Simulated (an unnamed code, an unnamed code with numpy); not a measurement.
# ScF3: pressure against V/V0, fitted and tested on a withheld row

System: ScF3, 1 Sc and 3 F in the cell, space group Pm-3m. Cell as run: a = 3.973, b = 3.973, c = 3.973 Å, angles 90.0, 90.0, 90.0°, 4 atoms. From the study “ScF3: band edges against volume”.

Method: DFT LDA, scalar-relativistic, plane waves, PAW (unnamed code). Settings shared by all rows: cutoff 420 eV, 6×6×6 k-mesh. Semilocal functionals usually give gaps that are too small, and light masses that are too light along with them. Without spin–orbit coupling the valence top is threefold; the coupling would split off one band and change the heavy-hole masses.

The table, with one value held back:

| V/V0 | pressure (GPa) |
| --- | --- |
| 0.85 | 24.78 |
| 0.9 | 14.16 |
| 0.94 | ? |
| 0.97 | 3.47 |
| 1.03 | -2.96 |
| 1.06 | -5.47 |

Q: What pressure should the row at V/V0 = 0.94 hold? Fit a suitable law to the other rows.

**Law.** The bulk modulus is B = −dP/d ln V, and it changes with volume, so the pressure is fitted as a parabola in u = ln(V/0.97). In symbols, P = c0 + c1 u + c2 u², with pressure in GPa.

**Fit.** Least squares on 5 rows gives c0 = 3.4035, c1 = -124.203 and c2 = 281.89.

| V/V0 | u | computed | fit | computed − fit |
| --- | --- | --- | --- | --- |
| 0.85 | -0.13206 | 24.78 | 24.722 | 0.058 |
| 0.9 | -0.074901 | 14.16 | 14.288 | -0.128 |
| 0.97 | 0 | 3.47 | 3.404 | 0.067 |
| 1.03 | 0.060018 | -2.96 | -3.036 | 0.076 |
| 1.06 | 0.088728 | -5.47 | -5.398 | -0.072 |

At V = 0.97, where u = 0, the slope gives B = −dP/d ln V = 124 GPa. The fit crosses zero pressure at u = 0.0294, V = 0.9989.

**Prediction.** At V/V0 = 0.94, u = -0.031416, so the law predicts 7.584 GPa. The computed value is 7.56 GPa, 0.024 below the prediction (0.3 % of it). The row lies between fitted rows, so this is an interpolation. The miss is smaller than the rms residual of the fit, 0.084.

Measured cost of this study's runs, whether or not they are used above (unnamed code, LDA, ScF3, 4 atoms, cutoff 420 eV), all on 4 threads of Arm Neoverse V2, shared host:

| run | k-mesh | dense mesh | runs | wall time |
| --- | --- | --- | --- | --- |
| SCF | 4×4×4 | – | 1 | 0.36 s |
| cell relaxation | 6×6×6 | – | 2 | 1.2 to 2.6 s each |
| SCF | 6×6×6 | – | 6 | 0.41 to 0.52 s each |
| SCF, dense-mesh levels and bands, from a saved state | 6×6×6 | 10×10×10 | 3 | 1.3 to 1.4 s each |
| SCF and states at listed k-points, from a saved state | 6×6×6 | – | 10 | 0.63 to 1.9 s each |
| SCF, dense-mesh levels and bands, from a saved state | 6×6×6 | 12×12×12 | 3 | 1.4 to 1.5 s each |

[Hosts, paths, dates, database ids (printed as entryN), source tags and the programs' standing remarks are cut or masked in the printed files.]
